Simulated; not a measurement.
# Be2B (Fm-3m): phonons and vibrational spectra

Aim: the vibrations of Be2B (Fm-3m), their spectra, and whether the structure is stable.

Calculated with an electronic-structure code; DFT PBEsol, scalar-relativistic, plane waves, PAW; PAW set soft_1.

### 1. The structure

The structure is cubic, space group Fm-3m (No. 225). The conventional cell has a = 4.670 Å, b = 4.670 Å, c = 4.670 Å, α = 90.00°, β = 90.00°, γ = 90.00°. Be has 4 B at 2.02 Å nearest. Nearest to B lie 8 Be at 2.02 Å. Farther neighbours are not listed.

### 2. Coarse relaxation

A rough relaxation comes first, because large forces or stress need no tight tolerances yet.

input.yaml reads:

```yaml
crystal:
  lattice:
    - [0.0, 2.335, 2.335]
    - [2.335, 0.0, 2.335]
    - [2.335, 2.335, 0.0]
  atoms:
    - { symbol: Be, position: [0.25, 0.25, 0.25] }
    - { symbol: Be, position: [0.75, 0.75, 0.75] }
    - { symbol: B, position: [0.0, 0.0, 0.0] }
kpoints:
  mp_grid: { grid: [8, 8, 8] }
hamiltonian:
  xc: pbesol
  pseudopotentials: { kind: paw, paw: { folder: soft_1 }, xc_functional: pbe }
scf:
  occupations: { method: gaussian, width: 0.1 }
output:
  forces: true
  stress: true
  eigenvalues: true
relax:
  adjacent_minimum: "off"
  f_tol: 0.05
  max_steps: 80
  cell: { stress_tol: 0.5 }
```

Started as:

```bash
dft run input.yaml --threads 4 --pin off --max-ram 10240MiB --backend cpu --events-out ev --progress --plain --runs-dir out
```

Numbers of over 12 decimals in the logs are rounded to 6 here.

Output:

```text
The last accepted step is kept in <dir> (removed where the run ends without a failure and the disk answers)
Engine: dft, aarch64-unknown-linux-gnu
Pseudopotentials: kind: paw
Pseudopotential: Be, paw, valence charge 2, recommended cutoff 420 eV (normal), soft_1/Be.paw
Pseudopotential: B, paw, valence charge 3, recommended cutoff 420 eV (normal), soft_1/B.paw
Functional definition: PBEsol
[...]
--- Relaxed structure (3 steps of the walk, 3 accepted, 1 SCFs on fresh bases) ---
  F+E_penalty+E_count = -333.22603422 eV   max|allowed force component| = 5.860e-17 eV/Å   (the final SCF, on the basis selected at the relaxed cell)
  cell:  # Å, volume = 23.5287 Å³
    - [0, 2.274342, 2.274342]
    - [2.274342, 0, 2.274342]
    - [2.274342, 2.274342, 0]
  atoms:
    - { symbol: Be, position: [0.25, 0.25, 0.25] }
    - { symbol: Be, position: [0.75, 0.75, 0.75] }
    - { symbol: B, position: [0, 0, 0] }
[key lines of the parts left out:]
SCF converged after 3 iterations
Free energy (F): -333.226034 eV
Fermi energy:    6.902524 eV
P = ⅓ Tr σ = 0.4204 GPa (4.204 kbar)
```

Elapsed: 1.4 s, on 4 threads of Arm Neoverse N1, shared host; peak memory 0.26 GiB.

Step by step:

```
step  energy less that of the first step (eV)  largest force component (eV/Å)  pressure (GPa)  volume (Å³)
   1                                   0.0000                          0.0000           -9.93        25.46
   2                                  -0.0501                          0.0000           -4.54        24.37
   3                                  -0.0615                          0.0000            0.46        23.53
  4*                                  -0.0610                          0.0000            0.42        23.53
```

Relaxation steps marked * repeat the geometry before them on a plane-wave basis chosen anew for their cell, so energy and pressure can jump there.

The run keeps the 48 symmetry operations that it works with, so distortions that break them were not tested.

```
conventional cell, symmetrised  before  after  change
                         a (Å)   4.670  4.549  -2.6 %
                         b (Å)   4.670  4.549  -2.6 %
                         c (Å)   4.670  4.549  -2.6 %
              volume (Å³/atom)    8.49   7.84  -7.6 %
```

Final coordinates:

```
Be B
1.0
     0.00000    2.27434    2.27434
     2.27434    0.00000    2.27434
     2.27434    2.27434    0.00000
Be B
2 1
Direct
  0.25000 0.25000 0.25000
  0.75000 0.75000 0.75000
  0.00000 0.00000 0.00000
```

Numbers from this step:

```yaml
pressure: 0.4204 GPa
volume_per_atom: 7.843 Å³
gap_on_the_k_mesh: 0 eV
```

In this step the volume went from 8.49 to 7.84 Å³/atom.

### 3. Relaxation

Harmonic phonons are second derivatives at a point where the forces vanish, and they are wanted at zero stress, so atoms and cell are relaxed first.

input.yaml, the sections that differ from step 2:

```yaml
crystal:
  lattice:
    - [0.0, 2.2743419779, 2.2743419779]
    - [2.2743419779, 0.0, 2.2743419779]
    - [2.2743419779, 2.2743419779, 0.0]
  atoms:
    - { symbol: Be, position: [0.25, 0.25, 0.25] }
    - { symbol: Be, position: [0.75, 0.75, 0.75] }
    - { symbol: B, position: [0.0, 0.0, 0.0] }
kpoints:
  mp_grid: { grid: [16, 16, 16] }
relax:
  adjacent_minimum: "off"
  f_tol: 0.005
  max_steps: 80
  cell: { stress_tol: 0.05 }
# hamiltonian, scf, output: as in step 2
```

Output:

```text
[...]
Crystal: 3 atoms, lattice volume = 23.529 Å³
Basis set: ecut = 420 eV, 459 PW (Γ), exchange–correlation on 48×48×48 points (8 copies of the dense FFT grid, shifted against one another)
Bands: 8, of which v1, the nominal top of the filled ones, is band 4 counted from 1 (3 counted from 0)
Symmetry: 48 space group operations
[...]
k-points: 145 of 4096
[...]
P = ⅓ Tr σ = 0.0017 GPa (0.017 kbar)
--- Band table (eV; the first three rows and the last of 145) ---
[...]
--- Relaxed structure (3 steps of the walk, 3 accepted, 1 SCFs on fresh bases) ---
[...]
cell:  # Å, volume = 23.5920 Å³
    - [0, 2.276382, 2.276382]
    - [2.276382, 0, 2.276382]
    - [2.276382, 2.276382, 0]
  atoms:
    - { symbol: Be, position: [0.25, 0.25, 0.25] }
    - { symbol: Be, position: [0.75, 0.75, 0.75] }
    - { symbol: B, position: [0, 0, 0] }
[key lines of the parts left out:]
SCF converged after 3 iterations
Free energy (F): -333.217857 eV
Fermi energy:    6.926323 eV
```

Run time: 3.7 s. Hardware: 4 threads; peak memory 0.32 GiB; 13 s of CPU time.

Little changed from the start: no atom moved by 0.005 Å and no cell edge by 0.1 %.

Numbers from this step:

- pressure: 0.001724 GPa
- volume per atom: 7.864 Å³

In this step the volume went from 7.84 to 7.86 Å³/atom.

### 4. Relaxing to small forces for the phonons

Phonons need a cell at rest on their own settings, so the relaxation is repeated with tight tolerances on forces and stress on the k mesh and occupations of the first response run.

input.yaml, the sections that differ from step 3:

```yaml
crystal:
  lattice:
    - [0.0, 2.276382142, 2.276382142]
    - [2.276382142, 0.0, 2.276382142]
    - [2.276382142, 2.276382142, 0.0]
  atoms:
    - { symbol: Be, position: [0.25, 0.25, 0.25] }
    - { symbol: Be, position: [0.75, 0.75, 0.75] }
    - { symbol: B, position: [0.0, 0.0, 0.0] }
scf:
  occupations: { method: methfessel_paxton, width: 0.2 }
relax:
  adjacent_minimum: "off"
  f_tol: 0.001
  max_steps: 60
  cell: { stress_tol: 0.01 }
# kpoints, hamiltonian, output: as in step 3
```

Output:

```text
[...]
Crystal: 3 atoms, lattice volume = 23.592 Å³
Basis set: ecut = 420 eV, 459 PW (Γ), exchange–correlation on 48×48×48 points (8 copies of the dense FFT grid, shifted against one another)
Bands: 8, of which v1, the nominal top of the filled ones, is band 4 counted from 1 (3 counted from 0)
Symmetry: 48 space group operations
[...]
k-points: 145 of 4096
[...]
--- Band table (eV; the first three rows and the last of 145) ---
[...]
--- Relaxed structure (2 steps of the walk, 2 accepted, 1 SCFs on fresh bases) ---
[...]
cell:  # Å, volume = 23.5911 Å³
    - [0, 2.276353, 2.276353]
    - [2.276353, 0, 2.276353]
    - [2.276353, 2.276353, 0]
  atoms:
    - { symbol: Be, position: [0.25, 0.25, 0.25] }
    - { symbol: Be, position: [0.75, 0.75, 0.75] }
    - { symbol: B, position: [0, 0, 0] }
[key lines of the parts left out:]
SCF converged after 6 iterations
Free energy (F): -333.216153 eV
Fermi energy:    6.924931 eV
P = ⅓ Tr σ = -0.0054 GPa (-0.054 kbar)
```

Elapsed: 3 s, on 4 threads; peak memory 0.32 GiB.

Little changed from the start: no atom moved by 0.005 Å and no cell edge by 0.1 %.

This step gave:

```yaml
pressure: -0.005414 GPa
```

The forces vanish by symmetry and the pressure is -0.005 GPa, within the tolerances set. The cell now holds 7.86 Å³/atom.

### 5. Linear response at the zone centre

The zone centre comes first: it holds the modes that light can see, as far as symmetry allows. No field response is asked, since the mesh shows no gap.

input.yaml, the sections that differ from step 4:

```yaml
crystal:
  lattice:
    - [0.0, 2.2763530327, 2.2763530327]
    - [2.2763530327, 0.0, 2.2763530327]
    - [2.2763530327, 2.2763530327, 0.0]
  atoms:
    - { symbol: Be, position: [0.25, 0.25, 0.25] }
    - { symbol: Be, position: [0.75, 0.75, 0.75] }
    - { symbol: B, position: [0.0, 0.0, 0.0] }
output:
  eigenvalues: true
phonons:
  method: dfpt
# kpoints, hamiltonian, scf: as in step 4
# relax: removed
```

Output:

```text
zone centre: on kpoints.mp_grid the ground state, and the responses unless they are solved on pairs of k-points, stand on 349 of the mesh's 4096 k-points, reduced under 8 symmetry operations, with k and −k counted as one. Each operation leaves every solved displacement unchanged or reverses it
[...]
Crystal: 3 atoms, lattice volume = 23.591 Å³
Basis set: ecut = 420 eV, 459 PW (Γ), exchange–correlation on 48×48×48 points (8 copies of the dense FFT grid, shifted against one another)
Bands: 8, of which v1, the nominal top of the filled ones, is band 4 counted from 1 (3 counted from 0)
Symmetry: 48 space group operations
k-points: 349 of 4096 (irreducible under 8 space group operations, time reversal used)
[...]
SCF iter   1: F=—  HF=-333.511166 eV  |F-HF|=—  |Δ(HF+E_count)|=         —  Δρ=4.83e-2  dr2=8.17e-1  ethr=3.10e-3  ⟨swp⟩=5.2  Hψ=19494  notcnv=0
[...]
SCF iter   7: F=-333.216153 eV  HF=-333.216153 eV  |F-HF|=1.71e-13  |Δ(HF+E_count)|=  1.05e-10  S|Δr|=    0.00e0  Δρ=7.79e-8  dr2=7.30e-13  ethr=1.00e-12  ⟨swp⟩=6.0  Hψ=10167  notcnv=0
SCF 1 converged in 7 iterations: F = -333.216153 eV  dr2 = 7.30e-13
[...]
DFPT response loops at Γ: preconditioner auto → Kerker (q_TF=auto, 2.228 Å⁻¹) (partly filled bands, converged f_vac=0.000); β = 1.00, the filter's whole step (`scf.mixing.beta` (0.50) is not read by the response loops under this deck's `scf.mixing.preconditioner`; to damp them name `kerker` or `kerker_dos`, under which they read `scf.mixing.beta`, and type it under 1.00, their step now; both keys bind the ground state too); Broyden in place of MSR1
SCF converged after 7 iterations
[...]
Free energy (F): -333.216153 eV
[...]
Internal energy: -333.215738 eV  (E = F + TS)
E sigma→0 (E₀):  -333.216049 eV
Entropy (-TS):   -0.000416 eV (-0.139 meV/atom)
Fermi energy:    6.924932 eV
[...]
--- Band table (eV; the first three rows and the last of 349) ---
[...]
--- Phonons (Γ-DFPT): 2 representative perturbations + reference, on 349 of 4096 k-points (Σ response iterations 5) ---
  k mesh reduced under 8 symmetry operations, with k and −k counted as one. Each operation leaves every solved displacement unchanged or reverses it
  ASR residual: 2.237e-5 → 0.000e0 eV/Å²; symmetrization residual: 1.790e-7 eV/Å²
  ASR residual per site (eV/Å²): 3.45e-6 3.45e-6 2.24e-5
  Γ frequencies (cm⁻¹): 0.00 0.00 0.00 512.15 512.15 512.15 704.14 704.14 704.14
  non-analytic LO–TO correction: not included (Born effective charges unavailable; polar crystals: no LO–TO splitting at Γ)
```

It took 7.2 s on 4 threads; peak memory 0.49 GiB; 26 s of CPU time.

Reading the cycles: dr2 is the Hartree energy of the density residual (eV), the measure of convergence; HF is the Harris–Foulkes estimate of the energy, which meets the free energy F at convergence.

Numbers from this step:

| Quantity | Value |
| --- | --- |
| sum-rule residual before enforcement | 2.24e-5 eV/Å² |
| point group | m-3m |
| highest optical mode at the zone centre (no LO-TO term) | 704.1 cm⁻¹ |
| lowest optical zone-centre mode | 512.1 cm⁻¹ |

Patterns of degenerate modes are one choice out of their space. The modes at Γ (shares of kinetic energy by element, %):

```
mode  frequency (cm⁻¹)  symmetry  Be %  B %
   1               0.0  acoustic    63   37
   2               0.0  acoustic    63   37
   3               0.0  acoustic    63   37
   4             512.1       T2g   100    0
   5             512.1       T2g   100    0
   6             512.1       T2g   100    0
   7             704.1       T1u    37   63
   8             704.1       T1u    37   63
   9             704.1       T1u    37   63
```

Displacements in mode 4 (512.1 cm⁻¹), the largest set to 1:
```
Be1  0.00 -0.06 -1.00
Be2  0.00  0.06  1.00
B3   0.00  0.00  0.00
```

Displacements in mode 7 (704.1 cm⁻¹), the largest set to 1:
```
Be1  0.00  0.09 -0.60
Be2  0.00  0.09 -0.60
B3   0.00 -0.15  1.00
```

Before it was imposed, the acoustic sum rule was missed by 2.2e-5 eV/Å². Small misses are needed for a sound result but don't prove that mesh and cutoff are converged. The lowest optical mode is real, 512 cm⁻¹.

(Part 1 of 2 ends here.)

[Logs are printed without paths, hosts, clocks, repeated set-up lines and the standing remarks that a program may print on its own settings, such as how far it seeks lower states.]

[Hosts, paths, dates, database ids (printed as entryN), source tags and the programs' standing remarks are cut or masked in the printed files.]
